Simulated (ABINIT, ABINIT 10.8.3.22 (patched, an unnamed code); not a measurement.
# NaCl (Fm-3m): G0W0 on several meshes in ABINIT

Wanted: mesh dependence and cost of G0W0 for NaCl (Fm-3m).

Calculated with ABINIT 10.8.3.22 (patched build); PBE and many-body steps on it, plane waves.

The database entry behind the starting cell differs from later determinations by our own check (an axis about 0.4 % short against later determinations), so it need not match the best structure at ambient conditions.

## Step 1: The structure

It takes space group Fm-3m (No. 225, cubic). The conventional cell has a = 5.620 Å, b = 5.620 Å, c = 5.620 Å, α = 90.00°, β = 90.00°, γ = 90.00°. Nearest to Na lie 6 Cl at 2.81 Å. Nearest to Cl lie 6 Na at 2.81 Å. Farther neighbours and most contacts between anions are not listed.

The cell and positions come from the Crystallography Open Database and are kept as given unless a step says otherwise.

## Step 2: Empty states on the mesh, 4×4×4 mesh, 88 bands

This step: ABINIT 10.8.3.22 (patched build); DFT, PBE, plane waves, norm-conserving pseudopotentials.

The sums over transitions need many empty states on a uniform mesh; this step solves for them.

run.abi

```
acell 3*1.0 Angstrom
rprim 
  0.000000000000 2.810000000000 2.810000000000
  2.810000000000 0.000000000000 2.810000000000
  2.810000000000 2.810000000000 0.000000000000
ntypat 2
znucl 11 17
natom 2
typat 1 2
xred 
  0.000000000000 0.000000000000 0.000000000000
  0.500000000000 0.500000000000 0.500000000000
pp_dirpath "pseudos"
pseudos "Na.upf, Cl.upf"
ecut 38
ngkpt 4 4 4
nshiftk 1
shiftk 0 0 0
kptopt 1
chksymbreak 0
iscf -2
irdden 1
istwfk *1
nband 88
nbdbuf 8
tolwfr 1e-09
nstep 60
prtvol 0
indata_prefix "in"
outdata_prefix "out"
tmpdata_prefix "tmp"
```

Run with:

```sh
> abinit run.abi > log
```

Numbers of over 12 decimals in the logs are rounded to 6 here.

The log of the run:

```text
.Version 10.8.3.22 of ABINIT. v10.8.2 released Aug 2026.

 Symmetries : space group Fm -3 m (#225); Bravais cF (face-center cubic)
[... echo of the input left out ...]
== DATASET  1 ==================================================================
-   mpi_nproc: 1, omp_nthreads: -1 (-1 if OMP is not activated)

--- !DatasetInfo
iteration_state: {dtset: 1, }
dimensions: {natom: 2, nkpt: 8, mband: 88, nsppol: 1, nspinor: 1, nspden: 1, mpw: 3383, }
cutoff_energies: {ecut:  38.0, pawecutdg:  -1.0, }
[...]
2.80427    2.88683    2.90839    2.90839    2.90839    2.91871    2.91871    2.91871
   3.02479    3.02479    3.02479    3.04581    3.10904    3.10905    3.18257    3.18592
 prteigrs : prtvol=0 or 1, do not print more k-points.

== END DATASET(S) ==============================================================
================================================================================

 -outvars: echo values of variables after computation  --------
            nband          88
             nkpt           8
          spgroup         225
 [... the other variables as echoed above ...]

 Calculation completed.
```

The job ended after 47 s (1 MPI rank of Intel Xeon Platinum 8375C at 2.90GHz (Ice Lake), shared host; peak memory 0.1 GiB).

Numbers from this step:

```yaml
gap: 5.150 eV
k_of_the_valence_top: 0, 0, 0
k_of_the_conduction_bottom: 0, 0, 0
least_direct_gap: 5.150 eV
k_points_computed: 8
lowest_point_of_the_top_converged_band_above_the_valence_top: 76.1511 eV
```

On this mesh the gap is 5.150 eV.

The density comes from a self-consistent run that is not shown.

## Step 3: Screening, 4×4×4 mesh, 37 bands, screening to 114.3 eV

The RPA dielectric matrix is built and inverted for each q.

This step: RPA screening on PBE, plane waves, norm-conserving pseudopotentials.

run.abi: that of step 2 with these lines changed.

```diff
@@ -20,10 +20,11 @@
 chksymbreak 0
-iscf -2
-irdden 1
 istwfk *1
-nband 88
-nbdbuf 8
-tolwfr 1e-09
-nstep 60
-prtvol 0
+occopt 1
+irdwfk 1
+optdriver 3
+nband 37
+ecuteps 4.2
+inclvkb 2
+awtr 1
+symchi 1
 indata_prefix "in"
```

Run with:

```sh
> abinit run.abi > log
```

The log of the run:

```text
.Version 10.8.3.22 of ABINIT. v10.8.2 released Aug 2026.

 Symmetries : space group Fm -3 m (#225); Bravais cF (face-center cubic)
[... echo of the input left out ...]
== DATASET  1 ==================================================================
-   mpi_nproc: 1, omp_nthreads: -1 (-1 if OMP is not activated)

--- !DatasetInfo
iteration_state: {dtset: 1, }
dimensions: {natom: 2, nkpt: 8, mband: 37, nsppol: 1, nspinor: 1, nspden: 1, mpw: 3383, }
cutoff_energies: {ecut:  38.0, pawecutdg:  -1.0, }
electrons: {nelect:   1.60000000E+01, charge:   0.00000000E+00, occopt:   1.00000000E+00, tsmear:   1.00000000E-02, }

 SCREENING: Calculation of the susceptibility and dielectric matrices

 Based on a program developped by R.W. Godby, V. Olevano, G. Onida, and L. Reining.
 Incorporated in ABINIT by V. Olevano, G.-M. Rignanese, and M. Torrent.
.Using double precision arithmetic ; gwpc =  8

[... cell and pseudopotentials left out ...]
--------------------------------------------------------------------------------

 ==== K-mesh for the wavefunctions ====
 Number of points in the irreducible wedge :     8
[... list of points left out ...]
 Together with 48 symmetry operations and time-reversal symmetry
 yields    64 points in the full Brillouin Zone.

 ==== Q-mesh for the screening function ====
 Number of points in the irreducible wedge :     8
[... list of points left out ...]
 Together with 48 symmetry operations and time-reversal symmetry
 yields    64 points in the full Brillouin Zone.

 setmesh: FFT mesh size selected  =    27x   27x   27
          total number of points  =        19683

 vcoul_init : cutoff-mode = AUXILIARY_FUNCTION
 q-points for optical limit:   1
     1)      0.000010    0.000020    0.000030

- screening: taking advantage of time-reversal symmetry
- Maximum band index for partially occupied states nbvw = 8
- Remaining bands to be divided among processors   nbcw = 29
- Number of bands treated by each node ~29

 Number of electrons calculated from density =   16.0000; Expected =   16.0000
 average of density, n =  0.053429
 r_s =    1.6471
 omega_plasma =   22.2968 [eV]

 calculating chi0 at frequencies [eV] :
  1    0.000000E+00    0.000000E+00
  2    0.000000E+00    2.229681E+01

--------------------------------------------------------------------------------
  q-point number  1        q = ( 0.000000, 0.000000, 0.000000) [r.l.u.]
--------------------------------------------------------------------------------
[... chi0 elements left out ...]
 For q-point:  0.000010 0.000020 0.000030
  dielectric constant =   2.3604
  dielectric constant without local fields =   2.7744

  Average fulfillment of the sum rule on Im[epsilon] for q-point    1 :     35.73  [%]
[... wings left out ...]
  q-point number  2        q = ( 0.250000, 0.000000, 0.000000) [r.l.u.]
--------------------------------------------------------------------------------
[... chi0 elements left out ...]
  Average fulfillment of the sum rule on Im[epsilon] for q-point    2 :     49.23  [%]

 [... 6 further q-points ...]
```

Wall time 11 s (1 MPI rank); peak memory 0.19 GiB.

Numbers from this step:

```
ε∞ with local fields, on this mesh, along the program's q direction : 2.360
the same without local fields                                       : 2.774
plasma frequency                                                    : 22.30 eV
plane waves in the screening matrix                                 : 113
```

Local fields lower ε∞ by 15 %. On a Γ-centred mesh this coarse the value itself is usually too large, while a short band sum pulls it down.

## Step 4: 4×4×4

The self-energy is evaluated for the states that the input lists, and the levels follow from it, in one-shot runs by the linearised quasiparticle equation.

This step: G0W0 on PBE, plane waves, norm-conserving pseudopotentials.

run.abi: that of step 3 with these lines changed.

```diff
@@ -23,8 +23,15 @@
 irdwfk 1
-optdriver 3
+optdriver 4
 nband 37
+gwcalctyp 0
+ecutsigx 38
+symsigma 1
+nkptgw 1
+kptgw 
+  0.0000000000 0.0000000000 0.0000000000
+bdgw 
+  6 12
 ecuteps 4.2
-inclvkb 2
-awtr 1
-symchi 1
+irdscr 1
+ppmodel 1
 indata_prefix "in"
```

Run with:

```sh
> abinit run.abi > log
```

The log of the run:

```text
.Version 10.8.3.22 of ABINIT. v10.8.2 released Aug 2026.

 Symmetries : space group Fm -3 m (#225); Bravais cF (face-center cubic)
[... echo of the input left out ...]
== DATASET  1 ==================================================================
-   mpi_nproc: 1, omp_nthreads: -1 (-1 if OMP is not activated)

--- !DatasetInfo
iteration_state: {dtset: 1, }
dimensions: {natom: 2, nkpt: 8, mband: 37, nsppol: 1, nspinor: 1, nspden: 1, mpw: 3383, }
cutoff_energies: {ecut:  38.0, pawecutdg:  -1.0, }
electrons: {nelect:   1.60000000E+01, charge:   0.00000000E+00, occopt:   1.00000000E+00, tsmear:   1.00000000E-02, }

 SIGMA: Calculation of the GW corrections

 Based on a program developped by R.W. Godby, V. Olevano, G. Onida, and L. Reining.
 Incorporated in ABINIT by V. Olevano, G.-M. Rignanese, and M. Torrent.
.Using double precision arithmetic ; gwpc =  8

[... cell and pseudopotentials left out ...]
--------------------------------------------------------------------------------

 ==== K-mesh for the wavefunctions ====
 Number of points in the irreducible wedge :     8
[... list of points left out ...]
 Together with 48 symmetry operations and time-reversal symmetry
 yields    64 points in the full Brillouin Zone.

 ==== Q-mesh for screening function ====
 Number of points in the irreducible wedge :     8
[... list of points left out ...]
 Together with 48 symmetry operations and time-reversal symmetry
 yields    64 points in the full Brillouin Zone.

 vcoul_init : cutoff-mode = AUXILIARY_FUNCTION
 q-points for optical limit:   1
     1)      0.000010    0.000020    0.000030
 setmesh: FFT mesh size selected  =    45x   45x   45
          total number of points  =        91125

 Number of electrons calculated from density =   16.0000; Expected =   16.0000
 average of density, n =  0.053429
 r_s =    1.6471
 omega_plasma =   22.2968 [eV]

 === KS Band Gaps ===
  >>>> For spin  1
   Minimum direct gap =   5.1497 [eV], located at k-point      :   0.0000  0.0000  0.0000
   Fundamental gap    =   5.1497 [eV], Top of valence bands at :   0.0000  0.0000  0.0000
                                       Bottom of conduction at :   0.0000  0.0000  0.0000
 SIGMA fundamental parameters:
 PLASMON POLE MODEL  1
 number of plane-waves for SigmaX                 3383
 number of plane-waves for SigmaC and W            113
 number of plane-waves for wavefunctions          3383
 number of bands                                    37
 number of independent spin polarizations            1
 number of spinorial components                      1
 number of k-points in IBZ                           8
 number of q-points in IBZ                           8
 number of symmetry operations                      48
 number of k-points in BZ                           64
 number of q-points in BZ                           64
 number of frequencies for dSigma/dE                 9
 frequency step for dSigma/dE [eV]                0.25
 number of omega for Sigma on real axis              0
 max omega for Sigma on real axis  [eV]           0.00
 zcut for avoiding poles [eV]                     0.10

 EPSILON^-1 parameters (SCR file):
 dimension of the eps^-1 matrix on file            113
 dimension of the eps^-1 matrix used               113
 number of plane-waves for wavefunctions          3383
 number of bands                                    37
 number of q-points in IBZ                           8
 number of frequencies                               2
 number of real frequencies                          1
 number of imag frequencies                          1

 matrix elements of self-energy operator (all in [eV])

 Perturbative Calculation

--- !SelfEnergy_ee
iteration_state: {dtset: 1, }
kpoint     : [   0.000,    0.000,    0.000, ]
spin       : 1
KS_gap     :    5.150
QP_gap     :    7.917
Delta_QP_KS:    2.767
data: !SigmaeeData |
     Band     E0 <VxcDFT>   SigX SigC(E0)      Z dSigC/dE  Sig(E)    E-E0       E
        6  -0.539 -14.493 -18.927   2.387   0.816  -0.226 -16.163  -1.669  -2.208
        7  -0.539 -14.493 -18.927   2.387   0.816  -0.226 -16.163  -1.669  -2.208
        8  -0.539 -14.493 -18.927   2.387   0.816  -0.226 -16.163  -1.669  -2.208
        9   4.611  -8.178  -4.163  -2.748   0.867  -0.154  -7.080   1.098   5.709
       10  10.523  -8.376  -3.599  -2.834   0.860  -0.163  -6.706   1.671  12.194
       11  10.523  -8.376  -3.599  -2.834   0.860  -0.163  -6.706   1.671  12.194
       12  10.523  -8.376  -3.599  -2.834   0.860  -0.163  -6.706   1.671  12.194

== END DATASET(S) ==============================================================
================================================================================

 -outvars: echo values of variables after computation  --------
           etotal      0.0000000000E+00
            nband          37
             nkpt           8
          spgroup         225
 [... the other variables as echoed above ...]

 Calculation completed.
```

Run time: 3.9 s. Hardware: 1 MPI rank; peak memory 0.23 GiB.

Numbers from this step:

* G0W0 gap on the points computed: 7.917 eV
* starting gap on the mesh: 5.150 eV
* k of the valence top: 0, 0, 0
* k of the conduction bottom: 0, 0, 0
* Z at the valence top: 0.816
* Z at the conduction bottom: 0.867
* least direct G0W0 gap on the computed points: 7.917 eV

The gap on the mesh goes from 5.15 eV to 7.92 eV, a correction of +2.77 eV.

## Step 5: Empty states on the mesh, 2×2×2 mesh, 41 bands

This step: DFT, PBE, plane waves, norm-conserving pseudopotentials.

run.abi: that of step 4 with these lines changed.

```diff
@@ -15,3 +15,3 @@
 ecut 38
-ngkpt 4 4 4
+ngkpt 2 2 2
 nshiftk 1
@@ -20,18 +20,10 @@
 chksymbreak 0
+iscf -2
+irdden 1
 istwfk *1
-occopt 1
-irdwfk 1
-optdriver 4
-nband 37
-gwcalctyp 0
-ecutsigx 38
-symsigma 1
-nkptgw 1
-kptgw 
-  0.0000000000 0.0000000000 0.0000000000
-bdgw 
-  6 12
-ecuteps 4.2
-irdscr 1
-ppmodel 1
+nband 41
+nbdbuf 4
+tolwfr 1e-09
+nstep 60
+prtvol 0
 indata_prefix "in"
```

Run with:

```sh
> abinit run.abi > log
```

The log of the run:

```text
.Version 10.8.3.22 of ABINIT. v10.8.2 released Aug 2026.

 Symmetries : space group Fm -3 m (#225); Bravais cF (face-center cubic)
[... echo of the input left out ...]
== DATASET  1 ==================================================================
-   mpi_nproc: 1, omp_nthreads: -1 (-1 if OMP is not activated)

--- !DatasetInfo
iteration_state: {dtset: 1, }
dimensions: {natom: 2, nkpt: 3, mband: 41, nsppol: 1, nspinor: 1, nspden: 1, mpw: 3383, }
cutoff_energies: {ecut:  38.0, pawecutdg:  -1.0, }
[...]
0.99486    1.06047    1.06047    1.24826    1.24826    1.24826    1.32802    1.32802
   1.36139    1.45455    1.45455    1.45455    1.63934    1.63934    1.63934    1.71799
   1.71800
 prteigrs : prtvol=0 or 1, do not print more k-points.

== END DATASET(S) ==============================================================
================================================================================

 -outvars: echo values of variables after computation  --------
            nband          41
             nkpt           3
          spgroup         225
 [... the other variables as echoed above ...]

 Calculation completed.
```

It took 7.7 s on 1 MPI rank; peak memory 0.07 GiB.

This step gave:

```
gap                                                           : 5.150 eV
k of the valence top                                          : 0, 0, 0
k of the conduction bottom                                    : 0, 0, 0
least direct gap                                              : 5.150 eV
k points computed                                             : 3
lowest point of the top converged band, above the valence top : 39.41 eV
```

On this mesh the gap is 5.150 eV.

[end of part 1 of 2]

[Paths, hosts, dates, memory and timing lines, banners, echoed tables and standing remarks are left out of the program output.]

[Logs are printed without paths, hosts, clocks, repeated set-up lines and the standing remarks that a program may print on its own settings, such as how far it seeks lower states.]

[Runs of the session that timed out or met a known fault of the program may be left out.]

[Hosts, paths, dates, database ids (printed as entryN), source tags and the programs' standing remarks are cut or masked in the printed files.]

[G0W0 gaps are taken among the corrected bands and points alone; a level outside them can change the order at an edge.]

[Where the unnamed code stands beside ABINIT at settings called matched, ABINIT's density can come from a denser mesh and the files from another edition; pairs whose starting gaps differed by over 0.03 eV were left out, so agreement reads better than it is.]
